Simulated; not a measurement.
# Formation energy and levels of the substitutional impurity N_O in KSbO3 (R-3)

Charge states of N_O in KSbO3 (R-3), set against the band edges. Model: a cell of 40 host atoms with 1 O taken out and 1 N put in.

Calculated with an electronic-structure code; place-levels on PBEsol runs: charge-transition levels and formation energies with image-charge correction and potential alignment at the atomic sites.

## Step 1: The structure

The cell holds 40 atoms: 8 K, 8 Sb, 23 O and 1 N. Cell: a = 10.831 Å, b = 10.831 Å, c = 6.832 Å, α = 66.7°, β = 66.7°, γ = 60.0°. It derives from KSbO3 (space group R-3). Nearest the centre at fractional (0.584, 0.279, 0.311): N25 at 0.00 Å, Sb3 at 2.01 Å, Sb24 at 2.03 Å, O6 at 2.55 Å, K22 at 2.58 Å, O37 at 2.83 Å, O9 at 2.83 Å, K21 at 2.87 Å.

The host's dielectric constants go in as inputs: (3.51, 3.51, 2.80) for the electrons alone, (8.56, 8.56, 6.04) with the ions, computed on the host (DFPT, PBEsol).

The cell's shortest repeat is 6.8 Å.

## Step 2: Charge states

Levels follow from differences of total energies between charge states, each relaxed by itself.

Each atom starts 0.05 Å or so off its site in a random direction. Forces are taken at one point at (¼, ¼, ¼). The cell holds 1 electron more than the neutral one, with a uniform background that keeps it neutral on the whole.

One state's input; the others differ in charge, spin, start and seed, and in occupations where the table says so.

File qm1.relax/input.yaml:

```yaml
crystal:
  lattice:
    - [-5.41551579, 9.37994851, -3.0e-08]
    - [-10.83103159, 0.0, 0.0]
    - [-2.7077579, 1.56332477, 6.0750516]
  atoms:
    - { symbol: K, position: [0.17978212, 0.17978212, 0.92130725] }
    - { symbol: K, position: [0.32021788, 0.32021788, 0.07869275] }
    - { symbol: Sb, position: [0.41805663, 0.41805663, 0.49166023] }
    - { symbol: Sb, position: [0.08194337, 0.08194337, 0.50833977] }
    - { symbol: O, position: [0.08372021, 0.27891697, 0.3106455] }
    - { symbol: O, position: [0.41627979, 0.22108303, 0.6893545] }
    - { symbol: O, position: [0.27891697, 0.48204007, 0.3106455] }
    - { symbol: O, position: [0.22108303, 0.01795993, 0.6893545] }
    - { symbol: O, position: [0.48204007, 0.08372021, 0.3106455] }
    - { symbol: O, position: [0.01795993, 0.41627979, 0.6893545] }
    - { symbol: K, position: [0.17978212, 0.67978212, 0.92130725] }
    - { symbol: K, position: [0.32021788, 0.82021788, 0.07869275] }
    - { symbol: Sb, position: [0.41805663, 0.91805663, 0.49166023] }
    - { symbol: Sb, position: [0.08194337, 0.58194337, 0.50833977] }
    - { symbol: O, position: [0.08372021, 0.77891697, 0.3106455] }
    - { symbol: O, position: [0.41627979, 0.72108303, 0.6893545] }
    - { symbol: O, position: [0.27891697, 0.98204007, 0.3106455] }
    - { symbol: O, position: [0.22108303, 0.51795993, 0.6893545] }
    - { symbol: O, position: [0.48204007, 0.58372021, 0.3106455] }
    - { symbol: O, position: [0.01795993, 0.91627979, 0.6893545] }
    - { symbol: K, position: [0.67978212, 0.17978212, 0.92130725] }
    - { symbol: K, position: [0.82021788, 0.32021788, 0.07869275] }
    - { symbol: Sb, position: [0.91805663, 0.41805663, 0.49166023] }
    - { symbol: Sb, position: [0.58194337, 0.08194337, 0.50833977] }
    - { symbol: "N", position: [0.58372021, 0.27891697, 0.3106455] }
    - { symbol: O, position: [0.91627979, 0.22108303, 0.6893545] }
    - { symbol: O, position: [0.77891697, 0.48204007, 0.3106455] }
    - { symbol: O, position: [0.72108303, 0.01795993, 0.6893545] }
    - { symbol: O, position: [0.98204007, 0.08372021, 0.3106455] }
    - { symbol: O, position: [0.51795993, 0.41627979, 0.6893545] }
    - { symbol: K, position: [0.67978212, 0.67978212, 0.92130725] }
    - { symbol: K, position: [0.82021788, 0.82021788, 0.07869275] }
    - { symbol: Sb, position: [0.91805663, 0.91805663, 0.49166023] }
    - { symbol: Sb, position: [0.58194337, 0.58194337, 0.50833977] }
    - { symbol: O, position: [0.58372021, 0.77891697, 0.3106455] }
    - { symbol: O, position: [0.91627979, 0.72108303, 0.6893545] }
    - { symbol: O, position: [0.77891697, 0.98204007, 0.3106455] }
    - { symbol: O, position: [0.72108303, 0.51795993, 0.6893545] }
    - { symbol: O, position: [0.98204007, 0.58372021, 0.3106455] }
    - { symbol: O, position: [0.51795993, 0.91627979, 0.6893545] }
  host:
    repeats: [2, 2, 1]
    atoms:
      - { symbol: K, position: [0.35956425, 0.35956425, 0.92130725] }
      - { symbol: K, position: [0.64043575, 0.64043575, 0.07869275] }
      # ... 8 more atoms of the perfect host
total_charge: -1
basis:
  ecutwfc: 420
  xc_grid: 2
hamiltonian:
  xc: pbesol
kpoints:
  mp_grid: { grid: [1, 1, 1], shift: [0.25, 0.25, 0.25] }
scf:
  occupations: { method: fixed }
  max_iter: 80
output:
  forces: true
  charged_corrections:
    epsilon: [3.51, 3.51, 2.8]
    static_epsilon: [8.56, 8.56, 6.04]
    defect_position: [0.583434, 0.278618, 0.31293]
relax:
  f_tol: 0.02
  max_steps: 80
  random_displacement: { amplitude: 0.05, seed: 6353 }
checkpoint:
  write: "../qm1.relax.run"
  compress: false
  write_wavefunctions: true
  write_every: 100000
```

Started as:

```console
> dft run input.yaml --threads 2 --pin off --max-ram 3768MiB --backend cpu --events-out ev --progress --plain --runs-dir out
```

The run of this state that the levels use, under PBEsol:

File qm1.point/input.yaml:

```yaml
crystal:
  checkpoint: "../qm1.relax.run"
  host: checkpoint
total_charge: -1
basis:
  ecutwfc: 420
  xc_grid: 2
hamiltonian:
  xc: pbesol
kpoints:
  mp_grid: { grid: [1, 1, 1], shift: [0.25, 0.25, 0.25] }
scf:
  occupations: { method: fixed }
  max_iter: 80
output:
  forces: true
  eigenvalues: true
  charged_corrections:
    epsilon: [3.51, 3.51, 2.8]
    static_epsilon: [8.56, 8.56, 6.04]
    defect_position: [0.583434, 0.278618, 0.31293]
  eigenstates: { localisation: true }
  populations: true
  band_densities: [{ bands: [v1, v1] }, { bands: [c1, c1] }]
  write_density: true
  write_potential: true
  volumetric_format: npy
checkpoint:
  read: "../qm1.relax.run"
  write: "../qm1.point.run"
  compress: false
  write_wavefunctions: false
  write_every: 100000
```

Relaxations under PBEsol at one point at (¼, ¼, ¼); times on 2 threads of Arm Neoverse V1, shared host:

| charge | moment (μB) | occupations | outcome | steps | largest displacement against the far atoms (Å) | time |
| --- | --- | --- | --- | --- | --- | --- |
| −1 | 0 | fixed | converged | 6 | 0.09 | 66 s |
| 0 | 1 | fixed | converged | 5 | 0.13 | 2.3 min |

Single points under PBEsol at one point at (¼, ¼, ¼); times on 2 threads of Arm Neoverse V1, shared host:

| charge | moment (μB) | occupations | outcome | time |
| --- | --- | --- | --- | --- |
| −1 | 0 | fixed | converged | 11 s |
| 0 | 1 | fixed | converged | 31 s |

Distances (Å) from N25 to the nearest atoms after relaxation with PBEsol:

| charge | moment (μB) | 1. | 2. | 3. | 4. | 5. | 6. |
| --- | --- | --- | --- | --- | --- | --- | --- |
| −1 | 0 | Sb 1.99 | Sb 2.00 | K 2.58 | O 2.70 | K 2.81 | O 2.89 |
| 0 | 1 | Sb 2.09 | Sb 2.10 | O 2.66 | K 2.67 | O 2.81 | K 2.82 |

## Step 3: Placing the levels, PBEsol

A charged cell interacts with its images and the background, and its potential has another zero than the host's. place-levels removes the first by a point-charge model, screened by the static dielectric constant since the ions have relaxed around the charge, and the second by comparing potentials at atoms far from the defect.

The host is a run of the defect-free crystal in the same cutoffs, grids and k-points, so that basis and sampling errors cancel in part in the differences. Chemical potentials are energies per atom of O (O2 molecule) and N (N2 molecule), run with the same functional and cutoff.

File levels.point.yaml:

```yaml
host:
  run: host.point.run
states: [qm1.point.run, q0_M1.point.run]
geometry_from:
  qm1.point.run: qm1.relax.run
  q0_M1.point.run: q0_M1.relax.run
  host.point.run: host.relax.run
chemical_potentials:
  O:
    energy: -558.282649
    dataset: "<sha256 of the dataset>"
  "N":
    energy: -378.471758
    dataset: "<sha256 of the dataset>"
```

Started as:

```console
> dft place-levels levels.point.yaml -- --threads 2 --pin off --max-ram 3768MiB
```

Numbers of over 12 decimals in the logs are rounded to 6 here.

The log of the run:

```text
[... repeated set-up lines and file paths are left out, and long positions are rounded to six places ...]
(0/-1) 1.711 eV above the valence edge, 1.156 eV under the conduction edge
formation energy of charge 0: +4.931 eV with the Fermi level at the valence edge
formation energy of charge -1: +6.642 eV with the Fermi level at the valence edge
  edges by pbesol of host.levels_from (<dir>), its mesh sampled to repeats of 10.26 Å (the valence edge +0.051 eV and the conduction edge -0.390 eV from those of the host's own run), gap 2.867 eV; the host is sampled to repeats of 10.26 Å
  the defect's cells are sampled to repeats of 10.26 Å, like sampling
  charge 0: +0.000 eV for its dipole among its images, +0.000 omitted
  charge -1: -76666.6648 eV with its correction of +0.264 eV, at epsilon [8.56, 8.56, 6.04], aligned at sites: +0.0496 eV, mean over 28 atomic sites at or beyond 3.42 Å from the host's site at [0.5837, 0.2789, 0.3106] by the defect at [0.5834, 0.2786, [...]
  of states[1] (q0_M1.point.run): its displacements don't fall off away from the defect: farther atoms stand 0.027 Å off the host's places. [...]
  of states[0] (qm1.point.run): how wide its charge is, is not read beside other atoms or cores, and a band state would take no correction. [...]
Finding the band edges on the unit cell
Warning: crystal.symmetry: narrowed to the stabiliser of the k-point mesh — unitary ops 6 → 2; [...]
scf.lower_state_search is light: the run mostly follows only what its SCF or, in some runs, a test of equal spin channels shows. [...]
Engine: dft, aarch64-unknown-linux-gnu
Pseudopotentials: kind: paw
Pseudopotential: K, paw, valence charge 9, recommended cutoff 420 eV (normal), K.paw, content sha256 <sha256 of the dataset>
Pseudopotential: Sb, paw, valence charge 15, recommended cutoff 420 eV (normal), Sb.paw, content sha256 <sha256 of the dataset>
Pseudopotential: O, paw, valence charge 6, recommended cutoff 420 eV (normal), O.paw, content sha256 <sha256 of the dataset>
Functional definition: PBEsol
  name "PBEsol"
  cite "Perdew et al., Phys. Rev. Lett. 100, 136406 (2008) doi:10.1103/PhysRevLett.100.136406"
  cite "Perdew, Burke & Ernzerhof, Phys. Rev. Lett. 77, 3865 (1996) doi:10.1103/PhysRevLett.77.3865"
  parent pbesol
  exchange = pbesol_x
  correlation = pbesol_c
Crystal: 10 atoms, lattice volume = 154.298 Å³
Basis set: ecut = 420 eV, 3015 PW (Γ), exchange–correlation on 80×80×96 points (8 copies of the dense FFT grid, shifted against one another)
Bands: 52, of which v1, the nominal top of the filled ones, is band 42 counted from 1 (41 counted from 0)
Symmetry: 2 space group operations
k-points: 4
Non-local potential: K, projectors of the file, l = 0: 3, l = 1: 2, l = 2: 2
Non-local potential: Sb, projectors of the file, l = 0: 2, l = 1: 2, l = 2: 2, l = 3: 2
Non-local potential: O, projectors of the file, l = 0: 2, l = 1: 2, l = 2: 1
PAW form: soft (Blöchl's): semilocal exchange-correlation on the pseudo side does not see the compensation charge
PAW frozen core: K, regenerated for the run's functional, and the local potential with it (the file was generated under x = pbe(κ = 0.804, μ = 0.219515), c = pbe(β = 0.066725))
PAW frozen core: Sb, regenerated for the run's functional, and the local potential with it (the file was generated under x = pbe(κ = 0.804, μ = 0.219515), c = pbe(β = 0.066725))
PAW frozen core: O, regenerated for the run's functional, and the local potential with it (the file was generated under x = pbe(κ = 0.804, μ = 0.219515), c = pbe(β = 0.066725))
PAW one-centre angular grid: K, 110 points (default); XC on 64 Gauss nodes
PAW one-centre angular grid: Sb, 590 points (default); XC on 64 Gauss nodes
PAW one-centre angular grid: O, 110 points (default); XC on 64 Gauss nodes
Initial density: superposition of atomic densities (neutral atoms: chi_scale 0, normalization atom), corrected by the library's trained network
Initial wavefunctions: pseudopotential atomic-orbital guess
Functional: x = pbesol(κ = 0.804, μ = 0.123457), c = pbesol(β = 0.046)
SCF iter   1: F=—  HF=-19214.655647 eV  |F-HF|=—  |Δ(HF+E_count)|=         —  Δρ=1.20e-2  dr2=1.80e-1  ethr=1.77e-3  ⟨swp⟩=4.5  Hψ=782  notcnv=0  defer=32
all-band conjugate gradients solve this SCF's bands
preconditioner: auto → Resta (q_TF=auto, 2.465 Å⁻¹)  ε∞=2.8  [insulator: Δε(μ)=3.223 eV  Ē_g=20.471 eV  n_scr=34 (ndim 8)  ℏωp=27.4 eV  f_vac=0.131  ε∞_Penn≈2.8]
SCF iter   2: F=—  HF=-19214.606900 eV  |F-HF|=—  |Δ(HF+E_count)|=   4.87e-2  Δρ=2.62e-3  dr2=5.27e-3  ethr=2.14e-4  ⟨swp⟩=2.8  Hψ=379  notcnv=0  defer=32
SCF iter   3: F=—  HF=-19214.605641 eV  |F-HF|=—  |Δ(HF+E_count)|=   1.26e-3  Δρ=9.56e-4  dr2=8.07e-4  ethr=6.27e-6  ⟨swp⟩=2.2  Hψ=333  notcnv=0  defer=32
SCF iter   4: F=—  HF=-19214.605776 eV  |F-HF|=—  |Δ(HF+E_count)|=   1.35e-4  Δρ=1.90e-4  dr2=3.93e-5  ethr=9.61e-7  ⟨swp⟩=2.0  Hψ=340  notcnv=0  defer=32
SCF iter   5: F=—  HF=-19214.605820 eV  |F-HF|=—  |Δ(HF+E_count)|=   4.36e-5  Δρ=6.82e-5  dr2=6.53e-6  ethr=4.68e-8  ⟨swp⟩=2.8  Hψ=322  notcnv=0  defer=23
SCF iter   6: F=—  HF=-19214.605819 eV  |F-HF|=—  |Δ(HF+E_count)|=   7.38e-7  Δρ=2.53e-5  dr2=1.02e-6  ethr=7.77e-9  ⟨swp⟩=2.0  Hψ=294  notcnv=0  defer=24
SCF iter   7: F=—  HF=-19214.605820 eV  |F-HF|=—  |Δ(HF+E_count)|=   4.37e-7  Δρ=8.28e-6  dr2=1.01e-7  ethr=1.21e-9  ⟨swp⟩=2.0  Hψ=366  notcnv=0  defer=26
SCF iter   8: F=-19214.605820 eV  HF=-19214.605820 eV  |F-HF|=2.41e-8  |Δ(HF+E_count)|=   1.55e-7  Δρ=2.58e-6  dr2=1.34e-8  ethr=1.19e-10  ⟨swp⟩=12.0  Hψ=838  notcnv=0
SCF 1 converged in 8 iterations: F = -19214.605820 eV  dr2 = 1.34e-8
  greatest PAW one-centre occupation: 0.998 electrons in one spin orbital (limit 2), on the Sb atom at site 3 (counted from 0), in its partial waves of l = 2
NSCF: frozen V_eff on 112 k-points
NSCF: frozen V_eff on 112 k-points
[...]
SCF converged after 8 iterations
Free energy (F): -19214.605820 eV
Harris-Foulkes:  -19214.605820 eV  (|F-HF|=2.41e-8)
Internal energy: -19214.605820 eV  (E = F + TS)
E sigma→0 (E₀):  -19214.605820 eV
Fermi energy:    5.254186 eV
--- Per-component energies (eV) ---
  E_band       = -616.945798
  E_kinetic    = 1979.616437
  E_local      = -7712.466361  (includes V_loc(G=0)·N_el)
  E_nonlocal   = 1062.458625
  E_hartree    = 3213.903215
  E_xc         = -980.444541
  E_vxc        = -1084.044059  (∫ρ·V_xc dr)
  E_paw        = -11454.233291  (= ΣΔE_a)
  E_vpaw       = -1290.332245  (= ΣTr[D̂ρ^β])
  E_aug_tail   = 0.014460  (compensation charges beyond the density's cutoff)
  E_ewald      = -5324.545575
  E_core_change = 1.091212  (= ΣΔE_core)
  E_smearing   = -0.000000  (= −TS)
  E_closure    = 0.000000  (closes the sum)
  Σ components = -19214.605820   (vs F -19214.605820, Δ=0.00e0)
  [band-id]    e_kinetic+e_local+e_nonlocal+2·e_hartree+e_vxc+e_vpaw+e_augmentation_tail = -616.946713   (vs E_band -616.945798, Δ=-9.16e-4)
--- Band table (eV) ---
  k-point 0: bands = ["-22.4522", "-22.4476", "-22.3830", "-22.3777", [... 44 left out ...] "14.0596", "14.2835", "14.6997", "15.1525"]
  k-point 1: bands = ["-22.5008", "-22.4527", "-22.3645", "-22.3150", [... 44 left out ...] "14.1098", "14.3724", "14.5391", "14.9822"]
  [... further k-points left out ...]
  band table: 52 of 52 bands, residual norms ≤ 1.0e-3 eV; checked for missing levels (by up to 6 random probe vectors, on a GPU possibly others besides, in at most 1 round, or by a solve in the whole basis): settled at every k-point
Analysis tables were printed to stdout; those that stand in <dir> are files there too
```

Run time: 89 s. Hardware: 2 threads of Arm Neoverse V1, shared host.

Under PBEsol the gap is 2.87 eV, (0/−1) 1.71 eV.

Levels between the charges placed, in eV above the valence top:

|  | gap (eV) | (0/−1) |
| --- | --- | --- |
| PBEsol | 2.87 | 1.71 |

Corrections by state:

| charge | moment (μB) | image terms and alignment (eV) | band filling (eV) | ε used | over the lowest of its charge, as the program ranks them, band filling apart (eV) |
| --- | --- | --- | --- | --- | --- |
| 0 | 1.0 | 0.000 | - | - | 0.000 |
| −1 | 0.0 | 0.264 | - | principal values (6.04, 8.56, 8.56) | 0.000 |

From the program's caveats on the states, each cut to its opening words:

- charge 0 (1 μB): its displacements don't fall off away from the defect: farther atoms stand 0.027 Å off the host's places
- charge −1: how wide its charge is, is not read beside other atoms or cores, and a band state would take no correction
- charge −1: its displacements don't fall off away from the defect: farther atoms stand 0.036 Å off the host's places

Chemical potentials of the elements' reference phases, run alike. Formation energy by charge state (elemental references; gap 2.87 eV):

| charge | at valence top (eV) | at conduction bottom (eV) | correction included (eV) |
| --- | --- | --- | --- |
| 0 | 4.93 | 4.93 | 0.00 |
| −1 | 6.64 | 3.77 | 0.26 |

```
Fermi level (eV)  lowest formation energy (eV)
            0.00                          4.93
            0.26                          4.93
            0.52                          4.93
            0.78                          4.93
            1.04                          4.93
            1.30                          4.93
            1.56                          4.93
            1.83                          4.82
            2.09                          4.56
            2.35                          4.30
            2.61                          4.04
            2.87                          3.77
```

## Step 4: Placing the levels, r2SCAN

r2SCAN on the same structure is run to see how far the result rests on the functional, though not on the errors that semilocal functionals share.

qm1.r2scan/input.yaml, as its differences from qm1.point/input.yaml of step 2:

```diff
@@ -5,6 +5,6 @@
 basis:
-  ecutwfc: 420
+  ecutwfc: 500
   xc_grid: 2
 hamiltonian:
-  xc: pbesol
+  xc: r2scan
 kpoints:
@@ -12,3 +12,3 @@
 scf:
-  occupations: { method: fixed }
+  occupations: { method: fermi_dirac, width: 0.01 }
   max_iter: 80
@@ -28,4 +28,3 @@
 checkpoint:
-  read: "../qm1.relax.run"
-  write: "../qm1.point.run"
+  write: "../qm1.r2scan.run"
   compress: false
```

Wall time 36 s (2 threads); peak memory 1.3 GiB.

File levels.r2scan.yaml:

```yaml
host:
  run: host.r2scan.run
states: [qm1.r2scan.run, q0_M1.r2scan.run]
geometry_from:
  qm1.r2scan.run: qm1.relax.run
  q0_M1.r2scan.run: q0_M1.relax.run
  host.r2scan.run: host.relax.run
chemical_potentials:
  O:
    energy: -565.983079
    dataset: "<sha256 of the dataset>"
  "N":
    energy: -384.812052
    dataset: "<sha256 of the dataset>"
```

Started as:

```console
> dft place-levels levels.r2scan.yaml -- --threads 2 --pin off --max-ram 3768MiB
```

The log of the run:

```text
(0/-1) 2.258 eV above the valence edge, 1.238 eV under the conduction edge
formation energy of charge 0: +4.877 eV with the Fermi level at the valence edge
formation energy of charge -1: +7.135 eV with the Fermi level at the valence edge
  edges by r2scan, gap 3.496 eV; the host is sampled to repeats of 10.26 Å
[... the lines on each state left out ...]
```

Wall time 0.13 s (2 threads).

Under r2SCAN the gap is 3.50 eV, (0/−1) 2.26 eV; the stage before (PBEsol) gave a gap of 2.87 eV and levels within 0.55 eV of these.

## Step 5: Another choice

In this try the input is made faulty on purpose, to show what that does.

Another version of the file is tried.

levels.try0.yaml is levels.point.yaml with these lines changed:

```diff
+defect_position:
+  qm1.point.run: [0.8334, 0.5286, 0.5629]
```

Started as:

```console
> dft place-levels levels.try0.yaml -- --threads 2 --pin off --max-ram 3768MiB
```

The log of the run:

```text
Error: states: the alignment at the far atoms does not stand for every charged run (states[0] (qm1.point.run): no potential alignment: what the cell's atoms and the host's sites leave over but for strayed atoms and the sites that these left (strays included: [...]
```

Wall time 0.12 s (2 threads of Arm Neoverse V1, shared host).

The change: the charge placed away from the defect.

The command refused this file.

## Step 6: Side by side

Levels between neighbouring charges, in eV above each run's own valence top:

|  | gap (eV) | (0/−1) | CPU time a state at this stage (restarts are quicker than cold starts) |
| --- | --- | --- | --- |
| PBEsol, (¼, ¼, ¼) | 2.87 | 1.71 | 41 s |
| r2SCAN on PBEsol structures, (¼, ¼, ¼) | 3.50 | 2.26 | 2.4 min |

## Step 7: Outcome

```json
{
 "gap of the host": "2.87 eV (PBEsol)",
 "level (0/minus 1)": "1.71 eV above the valence top",
 "lowest of the charges placed, just above the valence top (0.02 eV)": "0",
 "lowest of the charges placed, just below the conduction bottom (0.02 eV)": "−1",
 "lowest formation energy at mid-gap of the charges run, elemental references": "4.93 eV"
}
```

**Reading.** Of the charges placed (−1 and 0), the lowest changes at 1.71 eV (0/−1) above the valence top, in a gap of 2.87 eV. Charges above 0 and below −1 were not placed, so these runs say nothing of levels that involve them. States placed: 0 at 1 μB; −1 at 0 μB. Other spin states or structures, where not listed, weren't placed. N is taken at its element; compounds, which aren't counted here, bound the chemical potentials and would shift these formation energies. What this leaves open: one k-point off the zone centre stands for the whole zone; the images are only 6.8 Å apart; PBEsol makes the gap too small and tends to spread out bound carriers; where a gas molecule sets a chemical potential or the host's formation energy, its binding is uncorrected; spin–orbit coupling, which can matter with heavy atoms, is left out.

[Logs are printed without paths, hosts, clocks, repeated set-up lines and the standing remarks that a program may print on its own settings, such as how far it seeks lower states.]

[Hosts, paths, dates, database ids (printed as entryN), source tags and the programs' standing remarks are cut or masked in the printed files.]

[Where a table of states has a column of steps, it counts the stored structures, which are thinned; the runs took as many ionic steps or more.]

[A defect's name tells the site on which it was built; relaxed atoms can leave that site.]

[For some hosts the program warned that the k-mesh of the response run may be too coarse for force constants and the static dielectric constant; such warnings are not shown here.]
